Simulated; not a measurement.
**HfO2 (P2_1/c): phonons and vibrational spectra**

How does HfO2 (P2_1/c) vibrate, and is this structure a minimum?

Main program and level: unnamed code; DFT LDA, scalar-relativistic, plane waves, PAW; PAW set soft_1.

Report form: the programs' logs are mostly left out.

## 1. Set-up

Symmetry: P2_1/c, No. 14, monoclinic system. The conventional cell has a = 5.118 Å, b = 5.186 Å, c = 5.284 Å, α = 90.00°, β = 99.35°, γ = 90.00°. Nearest to Hf lie 7 O at 2.03 to 2.25 Å. Nearest to O lie 4 Hf at 2.14 to 2.25 Å. O has 3 Hf at 2.03 to 2.12 Å nearest. Farther neighbours and most contacts between anions are not listed.

## 2. Relaxation

The cell and atoms are relaxed, since residual forces and stress would shift the frequencies.

The input, input.yaml:

```yaml
crystal:
  lattice:
    - [5.118, 0.0, 0.0]
    - [0.0, 5.1857, 0.0]
    - [-0.8586630598, 0.0, 5.2138671406]
  atoms:
    - { symbol: Hf, position: [0.2755, 0.0397, 0.208] }
    - { symbol: Hf, position: [0.7245, 0.5397, 0.292] }
    - { symbol: Hf, position: [0.7245, 0.9603, 0.792] }
    - { symbol: Hf, position: [0.2755, 0.4603, 0.708] }
    - { symbol: O, position: [0.4487, 0.7581, 0.4801] }
    - { symbol: O, position: [0.5513, 0.2581, 0.0199] }
    - { symbol: O, position: [0.5513, 0.2419, 0.5199] }
    - { symbol: O, position: [0.4487, 0.7419, 0.9801] }
    - { symbol: O, position: [0.0742, 0.3316, 0.3467] }
    - { symbol: O, position: [0.9258, 0.8316, 0.1533] }
    - { symbol: O, position: [0.9258, 0.6684, 0.6533] }
    - { symbol: O, position: [0.0742, 0.1684, 0.8467] }
kpoints:
  mp_grid: { grid: [4, 4, 4] }
hamiltonian:
  xc: lda
  pseudopotentials: { kind: paw, paw: { folder: soft_1 }, xc_functional: pbe }
scf:
  occupations: { method: gaussian, width: 0.02 }
output:
  forces: true
  stress: true
  eigenvalues: true
relax:
  adjacent_minimum: "off"
  f_tol: 0.005
  max_steps: 80
  cell: { stress_tol: 0.05 }
```

Command:

```console
$ dft run input.yaml --threads 4 --pin off --max-ram 15360MiB --backend cpu --events-out ev --progress --plain --runs-dir out
```

Elapsed: 86 s, on 4 threads of Arm Neoverse V1, shared host; peak memory 0.73 GiB; 5.6 min of CPU time.

Step by step:

```tsv
step	energy less that of the first step (eV)	largest force component (eV/Å)	pressure (GPa)	volume (Å³)
1	0.0000	0.3767	-7.76	138.38
2	-0.1376	0.2480	1.87	132.79
3	-0.1593	0.0811	0.21	133.80
4	-0.1620	0.0486	-0.04	133.78
5	-0.1645	0.0306	-0.05	133.63
6	-0.1648	0.0097	0.00	133.63
7	-0.1649	0.0008	0.00	133.63
8	-0.1468	0.0022	-0.23	133.63
9	-0.1476	0.0051	0.02	133.47
10	-0.1476	0.0022	0.00	133.47
11	-0.1471	0.0022	0.00	133.47
```

The log counts 2 steps on a newly chosen plane-wave basis, not all of them marked here; energy and pressure can jump at such steps.

Forces are held to the 4 operations that the run works with; a distortion that breaks them can't arise in this run.

```tsv
cell as run	before	after	change
a (Å)	5.118	5.048	-1.4 %
b (Å)	5.186	5.141	-0.9 %
c (Å)	5.284	5.216	-1.3 %
β (°)	99.35	99.58	+0.2 %
volume (Å³/atom)	11.53	11.12	-3.5 %
```

The atoms that moved most (Å, as changes of fractional coordinates times the final cell):

```tsv
atom	dx	dy	dz	length
O10	-0.001	0.048	0.046	0.066
O11	-0.001	-0.048	0.046	0.066
O12	0.001	-0.048	-0.046	0.066
O9	0.001	0.048	-0.046	0.066
Hf4	0.011	-0.016	0.002	0.019
Hf2	-0.011	0.016	-0.002	0.019
Hf1	0.011	0.016	0.002	0.019
Hf3	-0.011	-0.016	-0.002	0.019
```

The relaxed structure:

```cif
data_structure
_symmetry_space_group_name_H-M 'P 1'
_symmetry_Int_Tables_number 1
_cell_length_a 5.0478
_cell_length_b 5.1406
_cell_length_c 5.2163
_cell_angle_alpha 90.000
_cell_angle_beta 99.578
_cell_angle_gamma 90.000
_cell_volume 133.47
loop_
_atom_site_label
_atom_site_type_symbol
_atom_site_fract_x
_atom_site_fract_y
_atom_site_fract_z
_atom_site_occupancy
Hf1 Hf 0.27778 0.04276 0.20836 1
Hf2 Hf 0.72222 0.54276 0.29164 1
Hf3 Hf 0.72222 0.95724 0.79164 1
Hf4 Hf 0.27778 0.45724 0.70836 1
O5 O 0.44627 0.75849 0.48127 1
O6 O 0.55373 0.25849 0.01873 1
O7 O 0.55373 0.24151 0.51873 1
O8 O 0.44627 0.74151 0.98127 1
O9 O 0.07290 0.34084 0.33777 1
O10 O 0.92710 0.84084 0.16223 1
O11 O 0.92710 0.65916 0.66223 1
O12 O 0.07290 0.15916 0.83777 1
```

A gap read on the k-mesh alone can miss the band edges.

This step gave:

- pressure: -0.003983 GPa
- gap on the k-mesh: 3.945 eV
- volume per atom: 11.12 Å³
- direct gap on mesh: 4.049 eV

In this step the volume went from 11.53 to 11.12 Å³/atom.

## 3. Relaxing to small forces for the phonons

Phonons need a cell at rest on their own settings, so the relaxation is repeated with tight tolerances on forces and stress on the k mesh and occupations of the first response run.

The input, input.yaml:

```yaml
crystal:
  lattice:
    - [5.0477996201, 0.0, -0.0103337428]
    - [0.0, 5.1406115349, 0.0]
    - [-0.8574126278, 0.0, 5.145372508]
  atoms:
    - { symbol: Hf, position: [0.2777762682, 0.0427603739, 0.2083570886] }
    - { symbol: Hf, position: [0.7222237318, 0.5427603739, 0.2916429114] }
    - { symbol: Hf, position: [0.7222237318, 0.9572396261, 0.7916429114] }
    - { symbol: Hf, position: [0.2777762682, 0.4572396261, 0.7083570886] }
    - { symbol: O, position: [0.4462702717, 0.7584894268, 0.4812670028] }
    - { symbol: O, position: [0.5537297283, 0.2584894268, 0.0187329972] }
    - { symbol: O, position: [0.5537297283, 0.2415105732, 0.5187329972] }
    - { symbol: O, position: [0.4462702717, 0.7415105732, 0.9812670028] }
    - { symbol: O, position: [0.0728965327, 0.3408429784, 0.3377691343] }
    - { symbol: O, position: [0.9271034673, 0.8408429784, 0.1622308657] }
    - { symbol: O, position: [0.9271034673, 0.6591570216, 0.6622308657] }
    - { symbol: O, position: [0.0728965327, 0.1591570216, 0.8377691343] }
kpoints:
  mp_grid: { grid: [4, 4, 4] }
hamiltonian:
  xc: lda
  pseudopotentials: { kind: paw, paw: { folder: soft_1 }, xc_functional: pbe }
scf:
  occupations: { method: fixed }
output:
  forces: true
  stress: true
  eigenvalues: true
relax:
  adjacent_minimum: "off"
  f_tol: 0.001
  max_steps: 60
  cell: { stress_tol: 0.01 }
```

Wall time 55 s (4 threads); peak memory 0.72 GiB; 3.6 min of CPU time.

Little changed from the start: no atom moved by 0.005 Å and no cell edge by 0.1 %.

Numbers from this step:

- pressure: -0.001327 GPa

The largest force component left is 0.26 meV/Å and the pressure is -0.001 GPa, within the tolerances set. The cell now holds 11.12 Å³/atom.

## 4. Linear response at the zone centre

The zone centre is the only wavevector solved here; it holds the modes that light can see, as far as symmetry allows. No field response is asked.

The input, input.yaml:

```yaml
crystal:
  lattice:
    - [5.0477867437, 0.0, -0.0103227367]
    - [0.0, 5.1406316248, 0.0]
    - [-0.857399291, 0.0, 5.145338689]
  atoms:
    - { symbol: Hf, position: [0.2777668036, 0.0427575854, 0.2083402429] }
    - { symbol: Hf, position: [0.7222331964, 0.5427575854, 0.2916597571] }
    - { symbol: Hf, position: [0.7222331964, 0.9572424146, 0.7916597571] }
    - { symbol: Hf, position: [0.2777668036, 0.4572424146, 0.7083402429] }
    - { symbol: O, position: [0.4462666923, 0.7585054525, 0.4812599925] }
    - { symbol: O, position: [0.5537333077, 0.2585054525, 0.0187400075] }
    - { symbol: O, position: [0.5537333077, 0.2414945475, 0.5187400075] }
    - { symbol: O, position: [0.4462666923, 0.7414945475, 0.9812599925] }
    - { symbol: O, position: [0.0728901614, 0.3408263923, 0.337760018] }
    - { symbol: O, position: [0.9271098386, 0.8408263923, 0.162239982] }
    - { symbol: O, position: [0.9271098386, 0.6591736077, 0.662239982] }
    - { symbol: O, position: [0.0728901614, 0.1591736077, 0.837760018] }
kpoints:
  mp_grid: { grid: [4, 4, 4] }
hamiltonian:
  xc: lda
  pseudopotentials: { kind: paw, paw: { folder: soft_1 }, xc_functional: pbe }
scf:
  occupations: { method: fixed }
output:
  eigenvalues: true
phonons:
  method: dfpt
```

Run time: 3.9 min. Hardware: 4 threads; peak memory 5.2 GiB.

Numbers from this step:

| Property | Result |
| --- | --- |
| sum-rule residual before enforcement | 3.48e-5 eV/Å² |
| point group | 2/m |
| highest optical mode at the zone centre (no LO-TO term) | 771.8 cm⁻¹ |
| lowest optical zone-centre mode | 123.3 cm⁻¹ |

Without the LO-TO term. Patterns of degenerate modes are one choice out of their space. Modes at Γ, with each element's share of the kinetic energy; the lowest 24 and highest 6 of 36:

```tsv
mode	frequency (cm⁻¹)	symmetry	Hf %	O %
1	0.0	acoustic	85	15
2	0.0	acoustic	85	15
3	0.0	acoustic	85	15
4	123.3	Ag	25	75
5	131.8	Bg	99	1
6	135.0	Au	99	1
7	135.7	Ag	96	4
8	148.7	Ag	76	24
9	167.8	Bg	98	2
10	183.8	Au	98	2
11	235.9	Bu	20	80
12	243.8	Bg	100	0
13	253.9	Bu	77	23
14	255.3	Au	7	93
15	255.3	Ag	96	4
16	319.7	Bu	10	90
17	331.2	Bg	2	98
18	342.3	Ag	4	96
19	345.5	Bu	10	90
20	360.2	Au	6	94
21	389.9	Ag	1	99
22	404.3	Bg	0	100
23	404.7	Bu	12	88
24	411.5	Au	3	97
31	609.3	Au	1	99
32	634.3	Bg	0	100
33	657.9	Au	0	100
34	668.4	Ag	1	99
35	736.1	Bu	1	99
36	771.8	Bg	1	99
```

Displacements in mode 4 (123.3 cm⁻¹), the largest set to 1:
```
Hf1  0.06 -0.12 -0.22
Hf2 -0.06 -0.12  0.22
Hf3 -0.06  0.12  0.22
Hf4  0.06  0.12 -0.22
O5  -0.13  0.14  0.23
O6   0.13  0.14 -0.23
O7   0.13 -0.14 -0.23
O8  -0.13 -0.14  0.23
O9   0.68  1.00 -0.85
O10 -0.68  1.00  0.85
O11 -0.68 -1.00  0.85
O12  0.68 -1.00 -0.85
```

Displacements in mode 10 (183.8 cm⁻¹), the largest set to 1:
```
Hf1 -0.89  0.01  1.00
Hf2  0.89  0.01 -1.00
Hf3 -0.89  0.01  1.00
Hf4  0.89  0.01 -1.00
O5   0.21 -0.42 -0.12
O6  -0.21 -0.42  0.12
O7   0.21 -0.42 -0.12
O8  -0.21 -0.42  0.12
O9   0.26  0.30 -0.34
O10 -0.26  0.30  0.34
O11  0.26  0.30 -0.34
O12 -0.26  0.30  0.34
```

Before it was imposed, the acoustic sum rule was missed by 3.5e-5 eV/Å². Small misses are needed for a sound result but don't prove that mesh and cutoff are converged. The lowest optical mode is real, 123 cm⁻¹.

## 5. Results

| Item | Value |
| --- | --- |
| space group after relaxation (within 0.01 Å) | P2_1/c |
| volume per atom | 11.1 Å³ |
| gap on the k-mesh | 3.94 eV |
| highest optical mode at the zone centre (no LO-TO term) | 772 cm⁻¹ |
| lowest optical zone-centre mode | 123 cm⁻¹ |
| imaginary modes at Γ (the only wavevector solved) | none |

In words: The structure is stable against zone-centre distortions, since no mode there is imaginary; other wavevectors were not solved, so zone-boundary instabilities are untested. Without the field, the optical modes at Γ span 123 to 772 cm⁻¹. No dispersion was computed. The highest mode in this list at Γ, 771.8 cm⁻¹, is mostly motion of O (99 % of the kinetic energy). Spin-orbit coupling is left out, which can matter for the heavy elements here. The PAW files were made for PBE and serve the other functionals too. These are harmonic frequencies at zero temperature: anharmonic shifts, linewidths and thermal expansion are left out.

[Logs are printed without paths, hosts, clocks, repeated set-up lines and the standing remarks that a program may print on its own settings, such as how far it seeks lower states.]

[Hosts, paths, dates, database ids (printed as entryN), source tags and the programs' standing remarks are cut or masked in the printed files.]
